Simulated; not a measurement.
## NaNbO3 (Lueshite): the gap up the ladder of methods

Aim: the gap of NaNbO3 (Lueshite) at several levels of theory on one structure, with the time that each takes.

Calculated with an electronic-structure code; density functionals, hybrids and G0W0, plane waves, PAW.

## Step 1: Starting point

The structure is trigonal, space group R3c (No. 161). Conventional cell: a = 5.486 Å, b = 5.486 Å, c = 13.730 Å, α = 90.00°, β = 90.00°, γ = 120.00°. Na has 6 O at 2.42 to 2.50 Å nearest. Nb has 6 O at 1.89 to 2.10 Å nearest. O has 2 Nb at 1.89 to 2.10 Å and 2 Na at 2.42 to 2.50 Å nearest. Farther neighbours and most contacts between anions are not listed.

Geometry: measured cell, ions relaxed with LDA. The runs that relaxed it are not among those shown. The default PAW set here is soft_2. Its files were made with PBE.

## Step 2: LDA on the 6×6×6 mesh

Levels along a band path and on the mesh show where this functional puts the band edges.

This step: DFT, LDA, plane waves, PAW.

The input, input.yaml:

```yaml
crystal:
  lattice:
    - [2.7428292764, 1.5835732211, 4.576709489]
    - [-2.7428292764, 1.5835732211, 4.576709489]
    - [0.0, -3.1671464421, 4.576709489]
  atoms:
    - { symbol: Na, position: [0.0019519153, 0.0019519153, 0.0019519153] }
    - { symbol: Na, position: [0.5019519153, 0.5019519153, 0.5019519153] }
    - { symbol: Nb, position: [0.7394924672, 0.7394924672, 0.7394924672] }
    - { symbol: Nb, position: [0.2394924672, 0.2394924672, 0.2394924672] }
    - { symbol: O, position: [0.9705623908, 0.4124732411, 0.5405199856] }
    - { symbol: O, position: [0.4124732411, 0.5405199856, 0.9705623908] }
    - { symbol: O, position: [0.5405199856, 0.9705623908, 0.4124732411] }
    - { symbol: O, position: [0.9124732411, 0.4705623908, 0.0405199856] }
    - { symbol: O, position: [0.0405199856, 0.9124732411, 0.4705623908] }
    - { symbol: O, position: [0.4705623908, 0.0405199856, 0.9124732411] }
kpoints:
  mp_grid: { grid: [6, 6, 6] }
  band_path:
    path:
      - [[0.0, 0.0, 0.0], [0.5, 0.5, 0.5], [0.75351947, 0.24648053, 0.5]]
      - [[0.5, -0.24648053, 0.24648053], [0.5, 0.0, 0.0], [0.0, 0.0, 0.0], [0.37324027, -0.37324027, 0.0]]
      - [[0.62675973, 0.0, 0.37324027], [0.5, 0.0, 0.5], [0.0, 0.0, 0.0]]
    npoints: 10
hamiltonian:
  xc: lda
scf:
  occupations: { method: fermi_dirac, width: 0.02 }
  n_extra_bands: 7
output:
  eigenvalues: true
  write_density: true
  write_potential: true
  elf: true
  volumetric_format: npy
```

Started as:

```
> dft run input.yaml --threads 3 --pin off --max-ram 92160MiB --backend cuda --events-out ev --progress --plain --runs-dir out --devices 1 --max-vram 13GiB  # rebuilt from the run's record
```

Numbers of over 12 decimals in the logs are rounded to 6 here.

What it wrote:

```text
scf.n_extra_bands = 7 over 40 filled bands (N_el = 80.0): the run solves 47 bands
GPUs: using 1 of 1 available (devices: 1).
Engine: dft, x86_64-unknown-linux-gnu
Pseudopotentials: kind: paw
Pseudopotential: Na, paw, valence charge 9, recommended cutoff 420 eV (normal), Na.paw
Pseudopotential: Nb, paw, valence charge 13, recommended cutoff 420 eV (normal), Nb.paw
Pseudopotential: O, paw, valence charge 6, recommended cutoff 420 eV (normal), O.paw
Functional definition: SPW92
  exchange = slater_x
  correlation = pw_c
device memory: the entry about to start is reckoned to put 2.6 GiB on a device that reports 51.5 GiB free (of which the cap on the GPU budget leaves the run 13.0 GiB)
GPU FFT provider: cuFFT
GPU libraries: cuBLAS 13.8.2, cuFFT 12.4.0, cuSOLVER 12.3.4
Crystal: 10 atoms, lattice volume = 119.273 Å³
Basis set: ecut = 420 eV, 2331 PW (Γ)
Bands: 47, of which v1, the nominal top of the filled ones, is band 40 counted from 1 (39 counted from 0)
Symmetry: 6 space group operations
Space group: R3c (ITA 161), of the structure as read, at distance tolerance 4.9e-5 Å
k-points: 32 of 216 (time reversal used)
Non-local potential: Na, projectors of the file, l = 0: 3, l = 1: 2, l = 2: 1
Non-local potential: Nb, projectors of the file, l = 0: 3, l = 1: 2, l = 2: 2, l = 3: 1
Non-local potential: O, projectors of the file, l = 0: 2, l = 1: 2, l = 2: 1
PAW form: soft (Blöchl's): semilocal exchange-correlation on the pseudo side does not see the compensation charge
PAW frozen core: Na, regenerated for the run's functional, and the local potential with it (the file was generated under x = pbe(κ = 0.804, μ = 0.219515), c = pbe(β = 0.066725))
PAW frozen core: Nb, regenerated for the run's functional, and the local potential with it (the file was generated under x = pbe(κ = 0.804, μ = 0.219515), c = pbe(β = 0.066725))
PAW frozen core: O, regenerated for the run's functional, and the local potential with it (the file was generated under x = pbe(κ = 0.804, μ = 0.219515), c = pbe(β = 0.066725))
PAW one-centre angular grid: Na, 110 points (default); XC on 64 Gauss nodes
PAW one-centre angular grid: Nb, 590 points (default); XC on 64 Gauss nodes
PAW one-centre angular grid: O, 110 points (default); XC on 64 Gauss nodes
Initial density: superposition of atomic densities (neutral atoms: chi_scale 0, normalization atom), corrected by the library's trained network
Initial wavefunctions: pseudopotential atomic-orbital guess
GPU buffer pool allocated for 64000 grid points (all kernels)
GPU transforms: local potential and band sums: pruned to the plane-wave sphere, on 40×40×40
Functional: x = slater, c = lda
SCF iter   1: F=—  HF=-15160.663940 eV  |F-HF|=—  |Δ(HF+E_count)|=         —  Δρ=1.90e-2  dr2=3.91e-1  ethr=1.77e-3  ⟨swp⟩=6.2  Hψ=5653  notcnv=0
preconditioner: auto → Resta (q_TF=auto, 2.553 Å⁻¹)  ε∞=4.9  [insulator: Δε(μ)=2.504 eV  Ē_g=13.316 eV  σ=0.020 eV  W_gap=1.00  n_scr=26 (ndim 8)  ℏωp=26.3 eV  f_vac=0.048  D(μ)=0.00/eV (n_scr^D=0)  ε∞_Penn≈4.9]
SCF iter   2: F=—  HF=-15160.581640 eV  |F-HF|=—  |Δ(HF+E_count)|=   8.23e-2  Δρ=7.13e-3  dr2=4.62e-2  ethr=4.89e-4  ⟨swp⟩=2.2  Hψ=2555  notcnv=0  defer=32
SCF iter   3: F=—  HF=-15160.571945 eV  |F-HF|=—  |Δ(HF+E_count)|=   9.69e-3  Δρ=2.60e-3  dr2=6.64e-3  ethr=5.78e-5  ⟨swp⟩=2.0  Hψ=2294  notcnv=0  defer=32
SCF iter   4: F=—  HF=-15160.570047 eV  |F-HF|=—  |Δ(HF+E_count)|=   1.90e-3  Δρ=5.52e-4  dr2=3.78e-4  ethr=8.30e-6  ⟨swp⟩=2.0  Hψ=2178  notcnv=0  defer=32
SCF iter   5: F=—  HF=-15160.569723 eV  |F-HF|=—  |Δ(HF+E_count)|=   3.24e-4  Δρ=1.43e-4  dr2=3.51e-5  ethr=4.73e-7  ⟨swp⟩=2.4  Hψ=2715  notcnv=0  defer=32
SCF iter   6: F=—  HF=-15160.569747 eV  |F-HF|=—  |Δ(HF+E_count)|=   2.39e-5  Δρ=3.79e-5  dr2=2.26e-6  ethr=4.39e-8  ⟨swp⟩=2.6  Hψ=2501  notcnv=0  defer=32
SCF iter   7: F=-15160.569747 eV  HF=-15160.569747 eV  |F-HF|=1.22e-8  |Δ(HF+E_count)|=   4.69e-7  Δρ=6.22e-6  dr2=5.50e-8  ethr=1.25e-10  ⟨swp⟩=6.2  Hψ=5036  notcnv=0
SCF 1 converged in 7 iterations: F = -15160.569747 eV  dr2 = 5.50e-8
[...]
device memory: the entry about to start is reckoned to put 2.6 GiB on a device that reports 46.5 GiB free (of which the cap on the GPU budget leaves the run 13.0 GiB)
NSCF: frozen V_eff on 73 k-points
SCF converged after 7 iterations
Free energy (F): -15160.569747 eV
Harris-Foulkes:  -15160.569747 eV  (|F-HF|=1.22e-8)
Internal energy: -15160.569747 eV  (E = F + TS)
E sigma→0 (E₀):  -15160.569747 eV
Fermi energy:    8.375747 eV
--- Per-component energies (eV) ---
  E_band       = -740.097905
  E_kinetic    = 2077.014580
  E_local      = -6151.734476  (includes V_loc(G=0)·N_el)
  E_nonlocal   = 769.912108
  E_hartree    = 2084.363839
  E_xc         = -861.199896
  E_vxc        = -1085.185659  (∫ρ·V_xc dr)
  E_paw        = -7298.694233  (= ΣΔE_a)
  E_vpaw       = -518.837881  (= ΣTr[D̂ρ^β])
  E_aug_tail   = 0.014830  (compensation charges beyond the density's cutoff)
  E_ewald      = -5781.961197
  E_core_change = 1.714698  (= ΣΔE_core)
  E_smearing   = -0.000000  (= −TS)
  E_closure    = 0.000000  (closes the sum)
  Σ components = -15160.569747   (vs F -15160.569747, Δ=0.00e0)
--- Band table (eV; the first three rows and the last of 32) ---
  k-point 0: bands = [... 36 lower, 6.1983, 6.8895, 6.9955, 6.9955, 9.7190, 9.7190, 10.0765, 12.3635, ... 3 higher]
  k-point 1: bands = [... 36 lower, 6.3200, 6.8113, 6.9302, 6.9447, 9.8814, 9.9357, 10.1864, 12.1920, ... 3 higher]
  k-point 2: bands = [... 36 lower, 6.2996, 6.6808, 6.7375, 6.7887, 10.2427, 10.5369, 10.7090, 11.6663, ... 3 higher]
  k-point 31: bands = [... 36 lower, 6.3500, 6.3500, 6.5217, 6.5217, 11.1452, 11.1452, 11.4270, 11.4270, ... 3 higher]
```

It took 8.6 s on 1 × NVIDIA H100 80GB HBM3 (shared by 6 runs) with 3 threads of AMD EPYC 7R13 (Zen 3), shared host; peak memory 0.96 GiB.

The column dr2 measures how far the density is from self-consistency, as an energy; F and HF (Harris–Foulkes) agree once it is small.

This step gave:

- filled bands: 40
- gap: 2.723 eV
- valence top at: F
- conduction bottom at: Γ
- least direct gap: 2.724 eV

Over mesh and path the gap is 2.723 eV, from k = (0.500, 0.000, 0.500) to k = Γ, and equal within 1 meV to the least direct gap at k = Γ.

## Step 3: LDA+SOC on the 6×6×6 mesh

This run has two-component orbitals with spin-orbit coupling.

This step: DFT, LDA with spin-orbit coupling, plane waves, PAW.

input.yaml, the sections that differ from step 2:

```yaml
kpoints:
  mp_grid: { grid: [6, 6, 6] }
  band_path:
    path:
      - [0.0, 0.0, 0.0]
      - [0.5, 0.5, 0.5]
      - [0.75351947, 0.24648053, 0.5]
      - [0.5, -0.24648053, 0.24648053]
      - [0.5, 0.0, 0.0]
      - [0.37324027, -0.37324027, 0.0]
      - [0.62675973, 0.0, 0.37324027]
      - [0.5, 0.0, 0.5]
    npoints: 1
scf:
  occupations: { method: fixed }
  n_extra_bands: 14
magnetization:
  noncollinear: true
  spin_orbit: true
output:
  eigenvalues: true
# crystal, hamiltonian: as in step 2
```

What it wrote:

```text
[...]
GPUs: using 1 of 1 available (devices: 1).
[...]
non-collinear run that drives no moment, with spin-orbit: no starting moment large enough to seed its density (crystal.atoms[].spin), no starting occupations that ask for one, no magnetisation constraint and no magnetic field, so the semilocal B_xc is pinned to zero
[...]
GPU FFT provider: cuFFT
GPU libraries: cuBLAS 13.8.2, cuFFT 12.4.0, cuSOLVER 12.3.4
Crystal: 10 atoms, lattice volume = 119.273 Å³
Basis set: ecut = 420 eV, 2331 PW (Γ)
Bands: 94, of which v1, the nominal top of the filled ones, is band 80 counted from 1 (79 counted from 0)
Symmetry: 6 space group operations + 6 with time reversal
[...]
k-points: 32 of 216 (time reversal used)
Projection manifold: j_resolved (fully-relativistic pseudo-atomic orbitals)
[...]
GPU buffer pool allocated for 64000 grid points (all kernels)
[...]
site 5: m = (+0.0000, +0.0000, +0.0000) μB, |m| = 0.0000 μB  (R = 0.78 Å)
  site 6: m = (+0.0000, +0.0000, +0.0000) μB, |m| = 0.0000 μB  (R = 0.78 Å)
  site 7: m = (+0.0000, +0.0000, +0.0000) μB, |m| = 0.0000 μB  (R = 0.78 Å)
  site 8: m = (+0.0000, +0.0000, +0.0000) μB, |m| = 0.0000 μB  (R = 0.78 Å)
  site 9: m = (+0.0000, +0.0000, +0.0000) μB, |m| = 0.0000 μB  (R = 0.78 Å)
Free energy (F): -15162.551022 eV
[...]
Internal energy: -15162.551022 eV  (E = F + TS)
E sigma→0 (E₀):  -15162.551022 eV
Fermi energy:    7.002652 eV
[...]
--- Band table (eV; the first three rows and the last of 32) ---
  k-point 0: bands = [... 76 lower, 6.9905, 6.9905, 7.0027, 7.0027, 9.6974, 9.6974, 9.7346, 9.7346, ... 10 higher]
  k-point 1: bands = [... 76 lower, 6.9257, 6.9306, 6.9436, 6.9526, 9.8353, 9.8898, 9.9457, 9.9545, ... 10 higher]
  k-point 2: bands = [... 76 lower, 6.7376, 6.7387, 6.7830, 6.7967, 10.1897, 10.2921, 10.5210, 10.5463, ... 10 higher]
  k-point 31: bands = [... 76 lower, 6.5223, 6.5223, 6.5223, 6.5223, 11.1371, 11.1371, 11.1371, 11.1371, ... 10 higher]
[key lines of the parts left out:]
SCF converged after 8 iterations
Magnetization: |M| = 0.0000 μB,  M = (+0.0000, +0.0000, +0.0000) μB
```

Run time: 12 s. Hardware: 1 × NVIDIA H100 80GB HBM3 (shared by 6 runs) with 3 threads; peak memory 1 GiB; 23 s of CPU time.

Numbers from this step:

```yaml
gap: 2.695 eV
valence_top_at: Γ
conduction_bottom_at: Γ
least_direct_gap: 2.695 eV
```

Over mesh and listed points the gap is 2.695 eV, direct, at k = Γ. LDA+SOC against LDA: 2.695 − 2.723 = −0.028 eV. Mesh, set of files and cutoff are the same, but the valence top lies at another k point, so this need not be the shift of one pair of states. The spin-orbit run sees mesh and listed points alone, so its gap is an upper bound: the coupling can move an edge off these points, the more so as this crystal has no centre of inversion, and the change over the zone, its sign included where it is small, is not known.

## Step 4: HSE06 on the 4×4×4 mesh

HSE06 mixes in a quarter of exact exchange at short range.

This step: DFT, HSE06, plane waves, PAW.

input.yaml, as its differences from that of step 3:

```diff
@@ -17,3 +17,3 @@
 kpoints:
-  mp_grid: { grid: [6, 6, 6] }
+  mp_grid: { grid: [4, 4, 4] }
   band_path:
@@ -30,9 +30,6 @@
 hamiltonian:
-  xc: lda
+  xc: hse06
 scf:
   occupations: { method: fixed }
-  n_extra_bands: 14
-magnetization:
-  noncollinear: true
-  spin_orbit: true
+  n_extra_bands: 7
 output:
```

What it wrote:

```text
[...]
GPUs: using 1 of 1 available (devices: 1).
[...]
davidson cushion auto → on  (no smearing: the cushion is to keep the highest requested band from converging to the state above it; pin scf.eigensolver.cushion to override)
[...]
GPU FFT provider: cuFFT
GPU libraries: cuBLAS 13.8.2, cuFFT 12.4.0, cuSOLVER 12.3.4
Crystal: 10 atoms, lattice volume = 119.273 Å³
Basis set: ecut = 420 eV, 2331 PW (Γ)
[...]
Fermi energy:    6.284262 eV
[...]
--- Band table (eV; the first three rows and the last of 13) ---
  k-point 0: bands = [... 36 lower, 5.4113, 6.1655, 6.2843, 6.2843, 10.4346, 10.4346, 10.8047, 13.2388, ... 3 higher]
  k-point 1: bands = [... 36 lower, 5.4874, 6.0235, 6.1290, 6.1562, 10.7616, 10.9446, 11.1723, 12.8784, ... 3 higher]
  k-point 2: bands = [... 36 lower, 5.7082, 5.7082, 5.8308, 5.8308, 11.6450, 11.6450, 12.1940, 12.1940, ... 3 higher]
  k-point 12: bands = [... 36 lower, 5.5884, 5.5884, 5.7643, 5.7643, 12.0024, 12.0024, 12.2741, 12.2741, ... 3 higher]
[key lines of the parts left out:]
Free energy (F): -15495.495956 eV
```

The job ended after 24 s (1 × NVIDIA H100 80GB HBM3 (shared by 6 runs) with 3 threads; peak memory 1.4 GiB; 50 s of CPU time).

Numbers from this step:

- gap: 4.150 eV
- valence top at: Γ
- conduction bottom at: Γ
- least direct gap: 4.150 eV
- exact-exchange fraction: 0.25

Over mesh and listed points the gap is 4.150 eV, direct, at k = Γ. HSE06 against LDA: 4.150 − 2.723 = +1.427 eV. The runs also differ in mesh (6×6×6 and 4×4×4), and the valence top lies at another k point, so how much of this comes from the functional alone is not known.

## Step 5: PBE0 on the 4×4×4 mesh

PBE0 mixes in a quarter of exact exchange at all distances.

This step: DFT, PBE0, plane waves, PAW.

input.yaml, as its differences from that of step 4:

```diff
@@ -30,3 +30,3 @@
 hamiltonian:
-  xc: hse06
+  xc: pbe0
 scf:
@@ -36 +36,5 @@
   eigenvalues: true
+  write_density: true
+  write_potential: true
+  elf: true
+  volumetric_format: npy
```

What it wrote:

```text
[...]
GPUs: using 1 of 1 available (devices: 1).
[...]
GPU FFT provider: cuFFT
GPU libraries: cuBLAS 13.8.2, cuFFT 12.4.0, cuSOLVER 12.3.4
Crystal: 10 atoms, lattice volume = 119.273 Å³
Basis set: ecut = 420 eV, 2331 PW (Γ)
Bands: 47, of which v1, the nominal top of the filled ones, is band 40 counted from 1 (39 counted from 0)
Symmetry: 6 space group operations
[...]
k-points: 13 of 64 (time reversal used)
[...]
Fermi energy:    5.886401 eV
[...]
--- Band table (eV; the first three rows and the last of 13) ---
  k-point 0: bands = [... 36 lower, 5.0255, 5.7662, 5.8864, 5.8864, 10.7927, 10.7927, 11.1681, 13.6209, ... 3 higher]
  k-point 1: bands = [... 36 lower, 5.1019, 5.6259, 5.7323, 5.7590, 11.1232, 11.3103, 11.5407, 13.2655, ... 3 higher]
  k-point 2: bands = [... 36 lower, 5.3139, 5.3139, 5.4367, 5.4367, 12.0183, 12.0183, 12.5741, 12.5741, ... 3 higher]
  k-point 12: bands = [... 36 lower, 5.1924, 5.1924, 5.3684, 5.3684, 12.3787, 12.3787, 12.6570, 12.6570, ... 3 higher]
[key lines of the parts left out:]
Free energy (F): -15495.647365 eV
```

It took 34 s on 1 × NVIDIA H100 80GB HBM3 (shared by 6 runs) with 3 threads; peak memory 1.4 GiB; 53 s of CPU time.

Numbers from this step:

```
gap                     : 4.906 eV
valence top at          : Γ
conduction bottom at    : Γ
least direct gap        : 4.906 eV
exact-exchange fraction : 0.25
```

Over mesh and listed points the gap is 4.906 eV, direct, at k = Γ. PBE0 against HSE06: 4.906 − 4.150 = +0.756 eV, with the same mesh, files and cutoff, and both edges at the same k points.

## Step 6: G0W0@LDA, 4×4×4 mesh, 654 empty bands, screening to 180 eV

G0W0 replaces the xc potential by a self-energy built once from the orbitals of the start. Levels are corrected in the window of bands that the input names, at points of the mesh.

This step: G0W0 on LDA, plane waves, PAW.

input.yaml, as its differences from that of step 5:

```diff
@@ -18,23 +18,11 @@
   mp_grid: { grid: [4, 4, 4] }
-  band_path:
-    path:
-      - [0.0, 0.0, 0.0]
-      - [0.5, 0.5, 0.5]
-      - [0.75351947, 0.24648053, 0.5]
-      - [0.5, -0.24648053, 0.24648053]
-      - [0.5, 0.0, 0.0]
-      - [0.37324027, -0.37324027, 0.0]
-      - [0.62675973, 0.0, 0.37324027]
-      - [0.5, 0.0, 0.5]
-    npoints: 1
 hamiltonian:
-  xc: pbe0
+  xc: lda
 scf:
   occupations: { method: fixed }
-  n_extra_bands: 7
-output:
-  eigenvalues: true
-  write_density: true
-  write_potential: true
-  elf: true
-  volumetric_format: npy
+gw:
+  n_empty_bands: 654
+  ecut_chi: 180.0
+  qp_bands: [v3, c3]
+  qp_kpoints: band_edges
+  screening: { model: contour_deformation }
```

What it wrote:

```text
GPUs: using 1 of 1 available (devices: 1).
[...]
GPU FFT provider: cuFFT
GPU libraries: cuBLAS 13.8.2, cuFFT 12.4.0, cuSOLVER 12.3.4
Crystal: 10 atoms, lattice volume = 119.273 Å³
Basis set: ecut = 420 eV, 2331 PW (Γ)
Bands: 50, of which v1, the nominal top of the filled ones, is band 40 counted from 1 (39 counted from 0)
Symmetry: 6 space group operations
[...]
k-points: 13 of 64 (time reversal used)
[...]
1    39      6.8516   -25.6032     4.3947   -20.7051  0.7190     6.3434     6.3483  root
[...]
12    40      6.5219   -25.4658     4.4869   -20.4484  0.7164     5.9856     5.9914  root
    12    41     11.1451   -13.3957    -5.4410   -19.9445  0.7550    12.2765    12.2529  root
    12    42     11.1451   -13.3957    -5.4410   -19.9445  0.7550    12.2765    12.2529  root
    12    43     11.4269   -14.3813    -5.4139   -20.9322  0.7455    12.5910    12.5640  root
[key lines of the parts left out:]
SCF converged after 7 iterations
Free energy (F): -15160.569184 eV
Fermi energy:    6.995906 eV
```

The job ended after 63 s (1 × NVIDIA H100 80GB HBM3 (shared by 6 runs) with 3 threads; peak memory 2.5 GiB; 1.8 min of CPU time).

Numbers from this step:

- bands summed: 694
- RPA ε∞ on this mesh (eigenvalues): 5.029, 5.304, 5.304
- plane waves in the screening matrix: 647
- G0W0 gap over the corrected points: 4.293 eV
- k of the valence top: 0, 0, 0
- k of the conduction bottom: 0, 0, 0
- starting gap on the mesh: 2.723 eV
- Z at the valence top: 0.7200
- Z at the conduction bottom: 0.7735
- least direct G0W0 gap over the corrected points: 4.293 eV

Over all 13 irreducible mesh points the G0W0 gap is 4.293 eV, direct, at k = Γ. The LDA gap of this run on the mesh is 2.723 eV. The two states that bound the G0W0 gap lie that far apart at the start, so the correction of the gap is 4.293 − 2.723 = +1.570 eV.

[end of part 1 of 2]

[Paths, hosts, dates, memory and timing lines, banners, echoed tables and standing remarks are left out of the program output.]

[Logs are printed without paths, hosts, clocks, repeated set-up lines and the standing remarks that a program may print on its own settings, such as how far it seeks lower states.]

[Runs of the session that timed out or met a known fault of the program may be left out.]

[Cells called generated may have been cut or substituted from an entry of the Crystallography Open Database or the Materials Project.]

[Hosts, paths, dates, database ids (printed as entryN), source tags and the programs' standing remarks are cut or masked in the printed files.]

[Where an RPA ε∞ is given, it is that of the G0W0 mesh and is not shown converged in it. Names of k-points follow the symmetry that the program found, which can be lower than the space group named. Band edges on a path are those of the sampled points; other points can move an edge, and change direct to indirect where valleys lie close.]

[Hybrid gaps are those of their k-mesh and are not shown converged in it.]
